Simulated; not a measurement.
# Do the potentials matter for GW? GeSb4Te7 (P-3m1) at Γ

Wanted: the error that frozen cores and pseudisation leave in GW for GeSb4Te7 (P-3m1).

Method: G0W0 on PBE, plane waves, several kinds of atomic data.

### Step 1. Starting point

Symmetry: P-3m1, No. 164, trigonal system. Conventional cell: a = 4.289 Å, b = 4.289 Å, c = 24.638 Å, α = 90.00°, β = 90.00°, γ = 120.00°. Ge has 6 Te at 3.00 Å nearest. Nearest to Sb lie 6 Te at 3.01 to 3.18 Å. Nearest to Sb lie 6 Te at 3.00 to 3.19 Å. Nearest to Te lie 3 Sb at 3.01 Å. Nearest to Te lie 3 Sb at 3.00 Å. Nearest to Te lie 3 Ge at 3.00 Å and 3 Sb at 3.19 Å. Farther neighbours and most contacts between anions are not listed.

The cell and positions are those that the Materials Project relaxed with its own functionals (PBE, PBE+U or r2SCAN), kept fixed. Spin-orbit coupling is left out unless a step names it.

### Step 2. PAW set soft_1 data

Now the one-shot GW correction: screening in the RPA, then the self-energy of the levels asked for. This step takes PAW set soft_1 files.

This step: G0W0 on PBE, plane waves, PAW; PAW set soft_1.

input.yaml

```yaml
crystal:
  lattice:
    - [4.2893002584, 0.0, 0.0]
    - [-2.1446501292, 3.7146429882, 0.0]
    - [0.0, 0.0, 24.63777845]
  atoms:
    - { symbol: Ge, position: [0.0, 0.0, 0.5] }
    - { symbol: Sb, position: [0.66666667, 0.33333333, 0.91889862] }
    - { symbol: Sb, position: [0.33333333, 0.66666667, 0.3497515] }
    - { symbol: Sb, position: [0.33333333, 0.66666667, 0.08110138] }
    - { symbol: Sb, position: [0.66666667, 0.33333333, 0.6502485] }
    - { symbol: Te, position: [0.33333333, 0.66666667, 0.84973187] }
    - { symbol: Te, position: [0.66666667, 0.33333333, 0.15026813] }
    - { symbol: Te, position: [0.0, 0.0, 0.71897829] }
    - { symbol: Te, position: [0.66666667, 0.33333333, 0.4313943] }
    - { symbol: Te, position: [0.33333333, 0.66666667, 0.5686057] }
    - { symbol: Te, position: [0.0, 0.0, 0.0] }
    - { symbol: Te, position: [0.0, 0.0, 0.28102171] }
kpoints:
  mp_grid: { grid: [3, 3, 1] }
hamiltonian:
  xc: pbe
  pseudopotentials: { kind: paw, paw: { folder: soft_1 } }
scf:
  occupations: { method: fixed }
gw:
  n_empty_bands: 1028
  ecut_chi: 110.0
  qp_bands: [v6, c3]
  qp_kpoints: [[0, 0, 0]]
  screening: { model: contour_deformation }
```

Started as:

```bash
$ dft run input.yaml --threads 2 --pin off --max-ram 92160MiB --backend cuda --events-out ev --progress --plain --runs-dir out --devices 1 --max-vram 13GiB
```

Numbers of over 12 decimals in the logs are rounded to 6 here.

Log:

```text
GPUs: using 1 of 1 available (devices: 1).
Engine: dft, x86_64-unknown-linux-gnu
Pseudopotentials: kind: paw
Pseudopotential: Ge, paw, valence charge 14, recommended cutoff 420 eV (normal), soft_1/Ge.paw
Pseudopotential: Sb, paw, valence charge 15, recommended cutoff 420 eV (normal), soft_1/Sb.paw
Pseudopotential: Te, paw, valence charge 16, recommended cutoff 420 eV (normal), soft_1/Te.paw
Functional definition: PBE
  parameter kappa = 0.804
  parameter beta = 0.066725
  exchange = pbe_x(kappa = kappa, mu = beta*pi^2/3)
  correlation = pbe_c(beta = beta)
device memory: the entry about to start is reckoned to put 3.8 GiB on a device that reports 60.1 GiB free (of which the cap on the GPU budget leaves the run 13.0 GiB)
GPU FFT provider: cuFFT
GPU libraries: cuBLAS 13.8.2, cuFFT 12.4.0, cuSOLVER 12.3.4
Crystal: 12 atoms, lattice volume = 392.559 Å³
Basis set: ecut = 420 eV, 7661 PW (Γ)
Bands: 112, of which v1, the nominal top of the filled ones, is band 93 counted from 1 (92 counted from 0)
Symmetry: 12 space group operations
Space group: P-3m1 (ITA 164), of the structure as read, at distance tolerance 7.3e-5 Å
k-points: 3 of 9
Non-local potential: Ge, projectors of the file, l = 0: 2, l = 1: 2, l = 2: 3, l = 3: 1
Non-local potential: Sb, projectors of the file, l = 0: 2, l = 1: 2, l = 2: 2, l = 3: 1
Non-local potential: Te, projectors of the file, l = 0: 2, l = 1: 2, l = 2: 2, l = 3: 1
PAW form: soft (Blöchl's): semilocal exchange-correlation on the pseudo side does not see the compensation charge
PAW one-centre angular grid: Ge, 590 points (default); XC on 64 Gauss nodes
PAW one-centre angular grid: Sb, 590 points (default); XC on 64 Gauss nodes
PAW one-centre angular grid: Te, 590 points (default); XC on 64 Gauss nodes
Initial density: superposition of atomic densities (chi_scale 0.1, normalization cell, long waves kept (reshape's long-wave potential 0.30 eV rms))
Initial wavefunctions: pseudopotential atomic-orbital guess
GPU buffer pool allocated for 162000 grid points (all kernels)
GPU transforms: local potential and band sums: pruned to the plane-wave sphere, on 30×30×180
Functional: x = pbe(κ = 0.804, μ = 0.219515), c = pbe(β = 0.066725)
SCF iter   1: F=—  HF=-79095.556592 eV  |F-HF|=—  |Δ(HF+E_count)|=         —  Δρ=1.48e-2  dr2=6.44e0  ethr=3.10e-3  ⟨swp⟩=5.0  Hψ=1081  notcnv=0  defer=49
preconditioner: auto → Resta (q_TF=auto, 2.409 Å⁻¹)  ε∞=4.4  [insulator: Δε(μ)=0.494 eV  Ē_g=8.243 eV  n_scr=96 (ndim 8)  ℏωp=15.2 eV  f_vac=0.023  ε∞_Penn≈4.4]
SCF iter   2: F=—  HF=-79095.628296 eV  |F-HF|=—  |Δ(HF+E_count)|=   7.17e-2  Δρ=1.12e-2  dr2=9.67e0  ethr=3.10e-3  ⟨swp⟩=2.0  Hψ=404  notcnv=0  defer=46
SCF iter   3: F=—  HF=-79095.165569 eV  |F-HF|=—  |Δ(HF+E_count)|=   4.63e-1  Δρ=7.62e-3  dr2=4.12e-1  ethr=3.10e-3  ⟨swp⟩=2.0  Hψ=374  notcnv=0  defer=45
SCF iter   4: F=—  HF=-79095.145968 eV  |F-HF|=—  |Δ(HF+E_count)|=   1.96e-2  Δρ=4.67e-3  dr2=1.02e-1  ethr=2.22e-4  ⟨swp⟩=2.0  Hψ=391  notcnv=0  defer=50
SCF iter   5: F=—  HF=-79095.145508 eV  |F-HF|=—  |Δ(HF+E_count)|=   4.59e-4  Δρ=9.18e-4  dr2=6.60e-3  ethr=5.51e-5  ⟨swp⟩=2.7  Hψ=395  notcnv=0  defer=50
SCF iter   6: F=—  HF=-79095.146316 eV  |F-HF|=—  |Δ(HF+E_count)|=   8.08e-4  Δρ=4.04e-4  dr2=8.54e-4  ethr=3.55e-6  ⟨swp⟩=2.0  Hψ=375  notcnv=0  defer=50
SCF iter   7: F=—  HF=-79095.146784 eV  |F-HF|=—  |Δ(HF+E_count)|=   4.68e-4  Δρ=1.27e-4  dr2=1.00e-4  ethr=4.59e-7  ⟨swp⟩=2.0  Hψ=416  notcnv=0  defer=49
SCF iter   8: F=—  HF=-79095.146882 eV  |F-HF|=—  |Δ(HF+E_count)|=   9.82e-5  Δρ=4.57e-5  dr2=1.30e-5  ethr=5.37e-8  ⟨swp⟩=2.0  Hψ=437  notcnv=0  defer=36
SCF iter   9: F=—  HF=-79095.146899 eV  |F-HF|=—  |Δ(HF+E_count)|=   1.74e-5  Δρ=1.70e-5  dr2=2.35e-6  ethr=7.00e-9  ⟨swp⟩=2.0  Hψ=450  notcnv=0  defer=36
SCF iter  10: F=—  HF=-79095.146900 eV  |F-HF|=—  |Δ(HF+E_count)|=   7.70e-7  Δρ=7.14e-6  dr2=3.01e-7  ethr=1.26e-9  ⟨swp⟩=2.0  Hψ=435  notcnv=0  defer=36
SCF iter  11: F=—  HF=-79095.146901 eV  |F-HF|=—  |Δ(HF+E_count)|=   5.19e-7  Δρ=3.08e-6  dr2=2.12e-7  ethr=5.38e-11  ⟨swp⟩=16.3  Hψ=1876  notcnv=0
SCF iter  12: F=—  HF=-79095.146901 eV  |F-HF|=—  |Δ(HF+E_count)|=   1.35e-7  Δρ=2.78e-6  dr2=8.49e-7  ethr=1.14e-10  ⟨swp⟩=2.0  Hψ=366  notcnv=0  recentre
SCF iter  13: F=-79095.146901 eV  HF=-79095.146901 eV  |F-HF|=1.34e-8  |Δ(HF+E_count)|=   4.74e-8  Δρ=1.54e-6  dr2=6.31e-8  ethr=5.38e-11  ⟨swp⟩=1.3  Hψ=735  notcnv=0
SCF 1 converged in 13 iterations: F = -79095.146901 eV  dr2 = 6.31e-8
[...]
device memory: the entry about to start is reckoned to put 4.5 GiB (of the 4.6 GiB reckoned in all, the device holds 0.1 GiB already) on a device that reports 58.8 GiB free (of which the cap on the GPU budget leaves the run 12.9 GiB)
NSCF: frozen V_eff on 3 k-points
[...]
device memory: the entry about to start is reckoned to put 6.9 GiB on a device that reports 58.2 GiB free (of which the cap on the GPU budget leaves the run 13.0 GiB)
NSCF: frozen V_eff on 3 k-points
G₀W₀ screening: q 1/3
[... further progress lines ...]
device memory: the entry about to start is reckoned to put 1.5 GiB on a device that reports 54.5 GiB free (of which the cap on the GPU budget leaves the run 13.0 GiB)
NSCF: frozen V_eff on 1 k-points
device memory: the entry about to start is reckoned to put 1.5 GiB on a device that reports 54.5 GiB free (of which the cap on the GPU budget leaves the run 13.0 GiB)
NSCF: frozen V_eff on 1 k-points
device memory: the entry about to start is reckoned to put 1.5 GiB on a device that reports 54.5 GiB free (of which the cap on the GPU budget leaves the run 13.0 GiB)
NSCF: frozen V_eff on 1 k-points
device memory: the entry about to start is reckoned to put 1.5 GiB on a device that reports 54.5 GiB free (of which the cap on the GPU budget leaves the run 13.0 GiB)
NSCF: frozen V_eff on 1 k-points
SCF converged after 13 iterations
Free energy (F): -79095.146901 eV
Harris-Foulkes:  -79095.146901 eV  (|F-HF|=1.34e-8)
Internal energy: -79095.146901 eV  (E = F + TS)
E sigma→0 (E₀):  -79095.146901 eV
Fermi energy:    8.579933 eV
--- Per-component energies (eV) ---
  E_band       = -2739.775817
  E_kinetic    = 1937.826996
  E_local      = -21780.836314  (includes V_loc(G=0)·N_el)
  E_nonlocal   = 2223.479235
  E_hartree    = 10237.625069
  E_xc         = -1324.984907
  E_vxc        = -1141.098362  (∫ρ·V_xc dr)
  E_paw        = -52865.066597  (= ΣΔE_a)
  E_vpaw       = -4454.407897  (= ΣTr[D̂ρ^β])
  E_aug_tail   = 0.001187  (compensation charges beyond the density's cutoff)
  E_ewald      = -17523.191571
  E_smearing   = -0.000000  (= −TS)
  E_closure    = 0.000000  (closes the sum)
  Σ components = -79095.146901   (vs F -79095.146901, Δ=0.00e0)
--- Band table (eV) ---
  k-point 0: bands = [... 89 lower, 7.6626, 7.6626, 8.4178, 8.5799, 9.2143, 9.2218, 9.3034, 9.3034, ... 15 higher]
  k-point 1: bands = [... 89 lower, 7.4827, 7.5841, 7.8337, 8.2865, 9.4654, 9.7772, 9.8184, 9.9291, ... 15 higher]
  k-point 2: bands = [... 89 lower, 7.5885, 7.7401, 7.7401, 7.8614, 9.9685, 10.1752, 10.1752, 10.1992, ... 15 higher]
--- G₀W₀: contour deformation, 7 samples at zero and on the imaginary axis and 1 off it, 9 q-points, 1028 empty bands' worth ---
  eigenvalues of the whole cell's RPA ε∞ on this k-mesh (on a slab, of 1 + 4πα/V) = 16.5061, 33.7354, 33.7354; static W/v taken at q = 0 is 0.020172
    ik  band        ε_KS         Σx   Σc(E_QP)       V_xc       Z   E_QP_lin       E_QP  E_QP is
     0    88      7.6055   -15.0288     0.6435   -14.1619  0.7459     7.3801     7.3822  root
     0    89      7.6138   -14.7664     0.5511   -14.0011  0.7496     7.3969     7.3996  root
     0    90      7.6626   -15.3832     1.3028   -13.7426  0.7185     7.3194     7.3248  root
     0    91      7.6626   -15.3832     1.3028   -13.7426  0.7185     7.3194     7.3248  root
     0    92      8.4178   -14.3448     0.0759   -14.0602  0.7406     8.2081     8.2090  root
     0    93      8.5799   -14.2751    -0.0278   -14.0824  0.7399     8.3587     8.3595  root
     0    94      9.2143   -10.1238    -3.0844   -13.1398  0.7405     9.1460     9.1459  root
     0    95      9.2218    -9.6908    -3.1959   -12.8044  0.7436     9.1396     9.1394  root
     0    96      9.3034    -9.6456    -3.2144   -12.7702  0.7363     9.2138     9.2135  root
```

Wall time 29 s (1 × NVIDIA H100 80GB HBM3 (shared by 6 runs) with 2 threads of AMD EPYC 7R13 (Zen 3), shared host); peak memory 2.2 GiB; 29 s of CPU time.

This step gave:

```yaml
bands_summed: 1121
rpa_eps_infinity_on_this_mesh_eigenvalues: 16.51, 33.74, 33.74
plane_waves_in_the_screening_matrix: 1039
q_points_in_the_mesh: 9
least_direct_g0w0_gap_on_the_computed_points: 0.7799 eV
```

### Step 3. Hard PAW data

This step: G0W0 on PBE, plane waves, PAW.

Edit input.yaml of step 2 so:

```diff
@@ -22,3 +22,3 @@
   xc: pbe
-  pseudopotentials: { kind: paw, paw: { folder: soft_1 } }
+  pseudopotentials: { kind: paw, source: dft }
 scf:
```

Log:

```text
GPUs: using 1 of 1 available (devices: 1).
[...]
GPU FFT provider: cuFFT
GPU libraries: cuBLAS 13.8.2, cuFFT 12.4.0, cuSOLVER 12.3.4
Crystal: 12 atoms, lattice volume = 392.559 Å³
Basis set: ecut = 820 eV, 20833 PW (Γ)
Bands: 126, of which v1, the nominal top of the filled ones, is band 105 counted from 1 (104 counted from 0)
Symmetry: 12 space group operations
[...]
k-points: 3 of 9
[...]
GPU buffer pool allocated for 486000 grid points (all kernels)
[...]
SCF iter   1: F=—  HF=-90212.010164 eV  |F-HF|=—  |Δ(HF+E_count)|=         —  Δρ=1.49e-2  dr2=7.27e0  ethr=3.10e-3  ⟨swp⟩=6.0  Hψ=1245  notcnv=0  defer=52
[...]
SCF iter  13: F=-90211.552079 eV  HF=-90211.552079 eV  |F-HF|=7.81e-9  |Δ(HF+E_count)|=   3.80e-8  Δρ=1.52e-6  dr2=5.37e-8  ethr=4.76e-11  ⟨swp⟩=2.0  Hψ=823  notcnv=0
SCF 1 converged in 13 iterations: F = -90211.552079 eV  dr2 = 5.37e-8
[...]
NSCF: frozen V_eff on 3 k-points
[...]
G₀W₀ screening: q 1/3
[... further progress lines ...]
[...]
SCF converged after 13 iterations
Free energy (F): -90211.552079 eV
[...]
Internal energy: -90211.552079 eV  (E = F + TS)
E sigma→0 (E₀):  -90211.552079 eV
Fermi energy:    9.536287 eV
[...]
--- Band table (eV) ---
  k-point 0: bands = [... 101 lower, 8.6186, 8.6186, 9.3741, 9.5363, 10.1704, 10.1778, 10.2598, 10.2598, ... 17 higher]
  k-point 1: bands = [... 101 lower, 8.4387, 8.5401, 8.7900, 9.2428, 10.4217, 10.7333, 10.7749, 10.8854, ... 17 higher]
  k-point 2: bands = [... 101 lower, 8.5448, 8.6963, 8.6963, 8.8176, 10.9248, 11.1315, 11.1315, 11.1555, ... 17 higher]
[...]
0   100      8.5621   -15.0269     0.6349   -14.1589  0.7345     8.3269     8.3290  root
     0   101      8.5704   -14.7608     0.5403   -13.9945  0.7337     8.3426     8.3444  root
     0   102      8.6186   -15.3748     1.2932   -13.7320  0.7184     8.2631     8.2689  root
     0   103      8.6186   -15.3748     1.2932   -13.7320  0.7184     8.2631     8.2689  root
     0   104      9.3741   -14.3409     0.0637   -14.0545  0.7405     9.1504     9.1515  root
     0   105      9.5363   -14.2692    -0.0407   -14.0744  0.7398     9.2999     9.3008  root
     0   106     10.1704   -10.1211    -3.0949   -13.1359  0.7404    10.0904    10.0902  root
     0   107     10.1778    -9.6881    -3.2043   -12.8003  0.7435    10.0859    10.0856  root
     0   108     10.2598    -9.6378    -3.2208   -12.7602  0.7362    10.1617    10.1614  root
```

Elapsed: 39 s, on 1 × NVIDIA H100 80GB HBM3 (shared by 6 runs) with 2 threads; peak memory 3.4 GiB.

Numbers from this step:

| Property | Result |
| --- | --- |
| bands summed | 1133 |
| RPA ε∞ on this mesh (eigenvalues) | 16.51, 33.74, 33.74 |
| plane waves in the screening matrix | 1039 |
| q-points in the mesh | 9 |
| least direct G0W0 gap on the computed points | 0.7848 eV |

### Step 4. Norm-conserving data

This step: G0W0 on PBE, plane waves, norm-conserving pseudopotentials.

Edit input.yaml of step 3 so:

```diff
@@ -22,3 +22,3 @@
   xc: pbe
-  pseudopotentials: { kind: paw, source: dft }
+  pseudopotentials: { kind: nc }
 scf:
```

Log:

```text
GPUs: using 1 of 1 available (devices: 1).
[...]
GPU FFT provider: cuFFT
GPU libraries: cuBLAS 13.8.2, cuFFT 12.4.0, cuSOLVER 12.3.4
Crystal: 12 atoms, lattice volume = 392.559 Å³
Basis set: ecut = 1120 eV, 33309 PW (Γ)
Bands: 112, of which v1, the nominal top of the filled ones, is band 93 counted from 1 (92 counted from 0)
Symmetry: 12 space group operations
[...]
k-points: 3 of 9
[...]
0    91      7.9548   -15.3686     1.3155   -13.7317  0.7185     7.6286     7.6335  root
     0    92      8.7075   -14.3405     0.0852   -14.0619  0.7405     8.5134     8.5142  root
     0    93      8.8702   -14.2658    -0.0196   -14.0817  0.7398     8.6658     8.6665  root
     0    94      9.4999   -10.1347    -3.0780   -13.1530  0.7404     9.4403     9.4402  root
     0    95      9.5081    -9.6938    -3.1935   -12.8122  0.7435     9.4331     9.4330  root
     0    96      9.5930    -9.6397    -3.2093   -12.7682  0.7362     9.5123     9.5121  root
[key lines of the parts left out:]
SCF converged after 11 iterations
Free energy (F): -32289.201284 eV
Fermi energy:    8.870221 eV
```

It took 32 s on 1 × NVIDIA H100 80GB HBM3 (shared by 6 runs) with 2 threads; peak memory 4.3 GiB.

This step gave:

```yaml
bands_summed: 1121
rpa_eps_infinity_on_this_mesh_eigenvalues: 16.56, 33.76, 33.76
plane_waves_in_the_screening_matrix: 1039
least_direct_g0w0_gap_on_the_computed_points: 0.7665 eV
```

### Step 5. The levels at Γ

PBE levels at Γ, in eV from the top filled level at Γ, which need not be the valence top:

```
band  PAW set soft_1  hard PAW  norm-conserving
  v6          -0.974    -0.974           -0.976
  v5          -0.966    -0.966           -0.973
  v4          -0.917    -0.918           -0.915
  v3          -0.917    -0.918           -0.915
  v2          -0.162    -0.162           -0.163
  v1           0.000     0.000            0.000
  c1           0.634     0.634            0.630
  c2           0.642     0.641            0.638
  c3           0.723     0.723            0.723
```

G0W0 levels at Γ, in eV from the top filled level at Γ, which need not be the valence top:

```
band  PAW set soft_1  hard PAW  norm-conserving
  v6          -0.977    -0.972           -0.980
  v5          -0.960    -0.956           -0.969
  v4          -1.035    -1.032           -1.033
  v3          -1.035    -1.032           -1.033
  v2          -0.151    -0.149           -0.152
  v1           0.000     0.000            0.000
  c1           0.786     0.789            0.774
  c2           0.780     0.785            0.767
  c3           0.854     0.861            0.846
```

Times are wall times on 1 × NVIDIA H100 80GB HBM3 (shared by 6 runs) with 2 threads of AMD EPYC 7R13 (Zen 3), shared host, good to a factor of about two.

```
           data  cutoff (eV)  plane waves  electrons  time  host memory (GiB)
 PAW set soft_1          420         7661      186.0  29 s                2.2
       hard PAW          820        20833      210.0  39 s                3.4
norm-conserving         1120        33309      186.0  32 s                4.3
```

### Step 6. Results

- PAW set soft_1: direct gap at Γ 0.79 eV (start 0.63 eV)
- hard PAW: direct gap at Γ 0.79 eV (start 0.63 eV)
- norm-conserving: direct gap at Γ 0.77 eV (start 0.63 eV)
- settings: 3×3×1 mesh, 1028 empty bands, screening to 110 eV

Against the hard PAW run, the direct G0W0 gap at Γ differs by −0.003 eV (PAW set soft_1) and −0.02 eV (norm-conserving), and the starting gap by +0.0003 and −0.004 eV. The largest difference in any level is −0.02 eV, for c2 on norm-conserving data. All runs share mesh, empty bands and screening cutoff, which are modest; harder data converge more slowly in bands, so part of the differences is basis error. The RPA ε∞ on this mesh reaches over 25; with a narrow direct gap a coarse mesh can overstate it, and the correction is then too small. The many-body steps are scalar-relativistic: spin-orbit coupling is not in them.

[Paths, hosts, dates, memory and timing lines, banners, echoed tables and standing remarks are left out of the program output.]

[Logs are printed without paths, hosts, clocks, repeated set-up lines and the standing remarks that a program may print on its own settings, such as how far it seeks lower states.]

[Runs of the session that timed out or met a known fault of the program may be left out.]

[Cells called generated may have been cut or substituted from an entry of the Crystallography Open Database or the Materials Project.]

[Hosts, paths, dates, database ids (printed as entryN), source tags and the programs' standing remarks are cut or masked in the printed files.]
